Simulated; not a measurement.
# ZnCl2 (model structure): convergence and level of theory in optics

Settings are changed, step by step, from a base run on ZnCl2 (model structure). The cell was made here by substitution or stacking, whether or not such a phase is known.

Program: an electronic-structure code. Level of theory: DFT, PBE, plane-wave PAW, default files, scalar-relativistic, independent-particle optical response without local fields. Results are calculated unless marked as measured.

Report form: the programs' logs are mostly left out.

In doubt: masses and optical values from hybrid runs of this build are listed as unsure, which bears on optical spectra.

## (1) The structure

The cell holds 3 atoms: 1 Zn and 2 Cl. Cell: a = 3.845 Å, b = 3.845 Å, c = 29.223 Å, α = 90.0°, β = 90.0°, γ = 90.0°. All Cd replaced by Zn in a single layer of CdCl2. Vacuum lies along c. The height across the vacuum is the one that the program set for its solve, not the one typed.

## (2) Relaxation

The structure was built or cut out here, so it is relaxed before any spectrum is computed.

This step: DFT, PBE, plane-wave PAW, default files, scalar-relativistic, relaxation.

input.yaml reads:

```yaml
crystal:
  lattice:
    - [3.84510414, 0.0, 0.0]
    - [0.0, 3.84510414, 0.0]
    - [0.0, 0.0, 18.87485745]
  atoms:
    - { symbol: Zn, position: [0.0, 0.0, 0.5] }
    - { symbol: Cl, position: [0.5, 0.0, 0.42817726] }
    - { symbol: Cl, position: [0.0, 0.5, 0.57182274] }
  periodic: [true, true, false]
kpoints:
  mp_grid: { grid: [7, 7, 1] }
scf:
  occupations: { method: fermi_dirac, width: 0.05 }
hamiltonian:
  xc: pbe
  pseudopotentials: { kind: paw }
output:
  forces: true
  stress: true
relax:
  f_tol: 0.02
  max_steps: 50
  cell: {}
```

Command:

```console
$ dft run input.yaml --threads 4 --pin off --max-ram 8192MiB --backend cpu --events-out ev --progress --plain --runs-dir out
```

Wall time 5.1 s (4 threads of Intel Xeon 6975P-C (Granite Rapids), shared host); peak memory 0.66 GiB.

With the open boundary the program solves in a cell lengthened to 29.2 Å along the normal; volumes below are of that cell.

Relaxation path:

| step | energy less that of the first step (eV) | largest force component (eV/Å) | volume (Å³) |
| --- | --- | --- | --- |
| 1 | 0.0000 | 0.3199 | 432.05 |
| 2 | -0.0249 | 0.1203 | 425.43 |
| 3 | -0.0374 | 0.0764 | 413.29 |
| 4 | -0.0405 | 0.0151 | 406.82 |
| 5* | -0.0395 | 0.0154 | 406.82 |

Relaxation steps marked * repeat the geometry before them on a plane-wave basis chosen anew for their cell, so energy and pressure can jump there.

Forces are held to the 8 operations that the run works with; a distortion that breaks them can't arise in this run.

| cell as run | before | after | change |
| --- | --- | --- | --- |
| a (Å) | 3.845 | 3.731 | -3.0 % |
| b (Å) | 3.845 | 3.731 | -3.0 % |

The relaxed structure:

```xyz
3
Lattice="3.7311 0.0000 0.0000 0.0000 3.7311 0.0000 0.0000 0.0000 29.2226" Properties=species:S:1:pos:R:3
Zn    0.0000    0.0000    9.4374
Cl    1.8656    0.0000    8.0840
Cl    0.0000    1.8656   10.7909
```

The relaxation ends with a largest force component of 0.015 eV/Å.

## (3) Spectrum

The spectrum is a sum over vertical transitions between filled and empty bands at the fixed density, so many empty bands are needed.

This step: DFT, PBE, plane-wave PAW, default files, scalar-relativistic, independent-particle optical response without local fields.

input.yaml reads:

```yaml
crystal:
  lattice:
    - [3.7311383415, 0.0, 0.0]
    - [0.0, 3.7311383415, 0.0]
    - [0.0, 0.0, 17.71]
  atoms:
    - { symbol: Zn, position: [0.0, 0.0, 0.5] }
    - { symbol: Cl, position: [0.5, 0.0, 0.4235775731] }
    - { symbol: Cl, position: [0.0, 0.5, 0.5764224269] }
kpoints:
  mp_grid: { grid: [7, 7, 1] }
scf:
  occupations: { method: fixed }
hamiltonian:
  xc: pbe
  pseudopotentials: { kind: paw }
output:
  optics:
    e_range: [0, 20]
    de: 0.05
    sigma: 0.15
    nscf_kmesh: { grid: [14, 14, 1] }
    bands: { spectra_wanted_up_to: 20 }
```

The job ended after 15 s (4 threads; peak memory 1.1 GiB; 59 s of CPU time).

This step gave:

* static polarisability along x: 1.058 Å
* onset (0.5 % absorbance, or the direct gap if higher): 4.251 eV
* strongest absorbance peak: 10.66 eV
* peak absorbance: 15.58 %
* least direct gap on the mesh: 4.251 eV
* bands summed: 78
* spectra valid up to: 26.52 eV
* program's estimate of the k-sum error in Im epsilon: 0.04 %
* electrons in the f-sum: 14.40

The absorbance of the free sheet, E ∥ x or y has structure finer than the step of the table below, so its rows give means over 0.5 eV, whole bins alone (the curve runs from 0 to 20 eV). Peaks (eV: height): 6.10: 8.44, 8.50: 11.9, 9.60: 11.6, 10.65: 15.6, 13.15: 8.41.

The absorbance of the free sheet, E ∥ x or y by photon energy; means over each step:

| photon energy (eV) | absorbance of the free sheet, E ∥ x or y (%) |
| --- | --- |
| 3.5 | 0 |
| 4.0 | 0.119 |
| 4.5 | 1.28 |
| 5.0 | 1.51 |
| 5.5 | 1.87 |
| 6.0 | 5.94 |
| 6.5 | 4.51 |
| 7.0 | 3.17 |
| 7.5 | 5.48 |
| 8.0 | 8.47 |
| 8.5 | 11.1 |
| 9.0 | 7.30 |
| 9.5 | 10.5 |
| 10.0 | 9.36 |
| 10.5 | 13.4 |
| 11.0 | 13.0 |
| 11.5 | 9.77 |
| 12.0 | 6.47 |
| 12.5 | 6.69 |
| 13.0 | 8.08 |
| 13.5 | 6.53 |
| 14.0 | 5.16 |
| 14.5 | 4.82 |
| 15.0 | 4.05 |
| 15.5 | 4.05 |
| 16.0 | 3.77 |
| 16.5 | 3.78 |
| 17.0 | 3.83 |
| 17.5 | 4.13 |
| 18.0 | 3.58 |
| 18.5 | 3.45 |
| 19.0 | 3.13 |
| 19.5 | 2.94 |

## (4) Hybrid HSE06

A hybrid functional mixes in exact exchange, which opens the gap towards quasiparticle values at a higher cost.

This step: DFT, HSE06, plane-wave PAW, default files, scalar-relativistic, independent-particle optical response without local fields.

input.yaml, as its differences from that of step 3:

```diff
@@ -10,7 +10,8 @@
 kpoints:
-  mp_grid: { grid: [7, 7, 1] }
+  mp_grid: { grid: [4, 4, 1] }
 scf:
   occupations: { method: fixed }
+  n_extra_bands: 16
 hamiltonian:
-  xc: pbe
+  xc: hse06
   pseudopotentials: { kind: paw }
@@ -21,3 +22,3 @@
     sigma: 0.15
-    nscf_kmesh: { grid: [14, 14, 1] }
-    bands: { spectra_wanted_up_to: 20 }
+    nscf_kmesh: { grid: [6, 6, 1] }
+    bands: scf
```

It took 1.7 min on 4 threads; peak memory 2.1 GiB; 6.3 min of CPU time.

Numbers from this step:

- static polarisability along x: 0.7409 Å
- least direct gap on the mesh: 5.800 eV
- bands summed: 29
- spectra valid up to: 11.68 eV
- electrons in the f-sum: 11.60

The sum runs over mesh points 0.28 Å⁻¹ apart with no interpolation, so peaks are partly noise of the mesh and static values carry its error.

The runs together. Absorbance of the free sheet against photon energy; read off at these points:

| photon energy (eV) | base run (%) | hybrid HSE06 (%) |
| --- | --- | --- |
| 3.50 | 0 | 0 |
| 4.00 | 0.0122 | 0 |
| 4.50 | 1.39 | 0 |
| 5.00 | 1.52 | 0 |
| 5.50 | 1.81 | 0.0265 |
| 6.00 | 6.63 | 0.335 |
| 6.10 | 8.44 | 0.594 |
| 6.50 | 4.20 | 0.924 |
| 7.00 | 3.03 | 2.38 |
| 7.50 | 5.76 | 4.35 |
| 8.00 | 8.68 | 2.09 |
| 8.50 | 11.9 | 3.19 |
| 9.00 | 6.57 | 8.44 |
| 9.50 | 10.8 | 6.91 |
| 9.60 | 11.6 | 7.39 |
| 9.85 | 8.73 | 14.4 |
| 10.00 | 8.88 | 12.2 |
| 10.50 | 13.6 | 8.65 |
| 10.65 | 15.6 | 13.1 |
| 11.00 | 12.8 | 8.72 |
| 11.50 | 9.68 | 10.4 |
| 12.00 | 6.27 | - |
| 12.50 | 6.53 | - |
| 13.00 | 7.92 | - |
| 13.15 | 8.41 | - |
| 13.50 | 6.50 | - |
| 14.00 | 4.96 | - |
| 14.50 | 4.61 | - |
| 15.00 | 3.95 | - |
| 15.50 | 4.11 | - |
| 16.00 | 3.73 | - |
| 16.50 | 3.74 | - |
| 17.00 | 3.91 | - |
| 17.50 | 4.29 | - |
| 18.00 | 3.51 | - |
| 18.50 | 3.58 | - |
| 19.00 | 3.18 | - |
| 19.50 | 2.86 | - |
| 20.00 | 3.50 | - |

The static polarisability goes from 1.06 to 0.741 Å and the least direct gap goes from 4.25 to 5.80 eV, at 6.7 times the base run's time. Part of this change is the error of a sum at mesh points without interpolation, not the method.

## (5) Cutoff, 300 eV

Against step 3, at the same geometry, the cutoff changes.

A check of the basis size.

This step: DFT, PBE, plane-wave PAW, default files, scalar-relativistic, independent-particle optical response without local fields.

input.yaml, as its differences from that of step 4:

```diff
@@ -10,9 +10,10 @@
 kpoints:
-  mp_grid: { grid: [4, 4, 1] }
+  mp_grid: { grid: [7, 7, 1] }
 scf:
   occupations: { method: fixed }
-  n_extra_bands: 16
 hamiltonian:
-  xc: hse06
+  xc: pbe
   pseudopotentials: { kind: paw }
+basis:
+  ecutwfc: 300
 output:
@@ -22,3 +23,3 @@
     sigma: 0.15
-    nscf_kmesh: { grid: [6, 6, 1] }
-    bands: scf
+    nscf_kmesh: { grid: [14, 14, 1] }
+    bands: { spectra_wanted_up_to: 20 }
```

A lower cutoff is cheaper; the question is how far the property drifts.

Wall time 14 s (4 threads); peak memory 0.9 GiB; 54 s of CPU time.

This step gave:

* static polarisability along x: 1.053 Å
* onset (0.5 % absorbance, or the direct gap if higher): 4.262 eV
* strongest absorbance peak: 10.67 eV
* peak absorbance: 15.92 %
* least direct gap on the mesh: 4.262 eV
* bands summed: 78
* spectra valid up to: 26.50 eV
* electrons in the f-sum: 14.36

The absorbance of the free sheet has structure finer than the step of the table below, so its rows give means over 0.5 eV, whole bins alone (the curve runs from 0 to 20 eV). Peaks (eV: height): base run 6.10: 8.44, 8.50: 11.9, 9.60: 11.6, 10.65: 15.6, 13.15: 8.41; cutoff, 300 eV 6.15: 8.51, 8.50: 11.8, 9.65: 11.6, 10.65: 15.9, 13.15: 8.46.

The runs together. Table of absorbance of the free sheet by photon energy; means over each step:

| photon energy (eV) | base run (%) | cutoff, 300 eV (%) |
| --- | --- | --- |
| 3.5 | 0 | 0 |
| 4.0 | 0.119 | 0.104 |
| 4.5 | 1.28 | 1.26 |
| 5.0 | 1.51 | 1.50 |
| 5.5 | 1.87 | 1.85 |
| 6.0 | 5.94 | 5.80 |
| 6.5 | 4.51 | 4.68 |
| 7.0 | 3.17 | 3.20 |
| 7.5 | 5.48 | 5.46 |
| 8.0 | 8.47 | 8.38 |
| 8.5 | 11.1 | 11.1 |
| 9.0 | 7.30 | 7.26 |
| 9.5 | 10.5 | 10.3 |
| 10.0 | 9.36 | 9.12 |
| 10.5 | 13.4 | 13.3 |
| 11.0 | 13.0 | 13.2 |
| 11.5 | 9.77 | 9.94 |
| 12.0 | 6.47 | 6.43 |
| 12.5 | 6.69 | 6.53 |
| 13.0 | 8.08 | 8.05 |
| 13.5 | 6.53 | 6.62 |
| 14.0 | 5.16 | 5.09 |
| 14.5 | 4.82 | 4.82 |
| 15.0 | 4.05 | 4.12 |
| 15.5 | 4.05 | 4.04 |
| 16.0 | 3.77 | 3.76 |
| 16.5 | 3.78 | 3.81 |
| 17.0 | 3.83 | 3.79 |
| 17.5 | 4.13 | 4.04 |
| 18.0 | 3.58 | 3.62 |
| 18.5 | 3.45 | 3.45 |
| 19.0 | 3.13 | 3.10 |
| 19.5 | 2.94 | 2.90 |

The static polarisability goes from 1.06 to 1.05 Å, the least direct gap goes from 4.25 to 4.26 eV, the onset goes from 4.25 to 4.26 eV and the strongest peak stays at 10.7 eV, at about the same cost.

## (6) The ladder

Times are for 4 threads of Intel Xeon 6975P-C (Granite Rapids), shared host. Results by setting:

| no. | run | static polarisability along x (Å) | least direct gap on the mesh (eV) | time | memory (GiB) |
| --- | --- | --- | --- | --- | --- |
| 1 | spectrum | 1.058 | 4.251 | 15 s | 1.1 |
| 2 | hybrid HSE06 (k not converged) | 0.7409 | 5.800 | 1.7 min | 2.1 |
| 3 | cutoff, 300 eV | 1.053 | 4.262 | 14 s | 0.90 |

## (7) Outcome

| Quantity | Value |
| --- | --- |
| static polarisability along x | 1.06 Å |
| onset (0.5 % absorbance, or the direct gap if higher) | 4.25 eV |
| strongest absorbance peak | 10.7 eV |
| peak absorbance | 15.6 % |

What this shows: The static polarisability moves most in “hybrid HSE06” (-30 %, partly through the sum over k). It changes by under 1 % in “cutoff, 300 eV”. In the base run the highest peak of the absorbance is 15.6 % of normally incident light, at 10.66 eV (E ∥ x, up to 20 eV). Across the runs of step 6 the static polarisability along x runs from 0.741 Å (hybrid HSE06 (k not converged)) to 1.06 Å (spectrum), while the wall time spans a factor of 7.1. Excitons and phonon-assisted transitions are missing, and so are local fields; PBE gaps are as a rule too small, which pulls the onset down and the polarisability up. In the base run ε includes the program's bounded estimate of what the bands above those summed add. In the base run the cell is 17.7 Å high, and the in-plane polarisability is (ε − 1) times that height over 4π; a run in another cell uses its own height.

[Logs are printed without paths, hosts, clocks, repeated set-up lines and the standing remarks that a program may print on its own settings, such as how far it seeks lower states.]

[Hosts, paths, dates, database ids (printed as entryN), source tags and the programs' standing remarks are cut or masked in the printed files.]
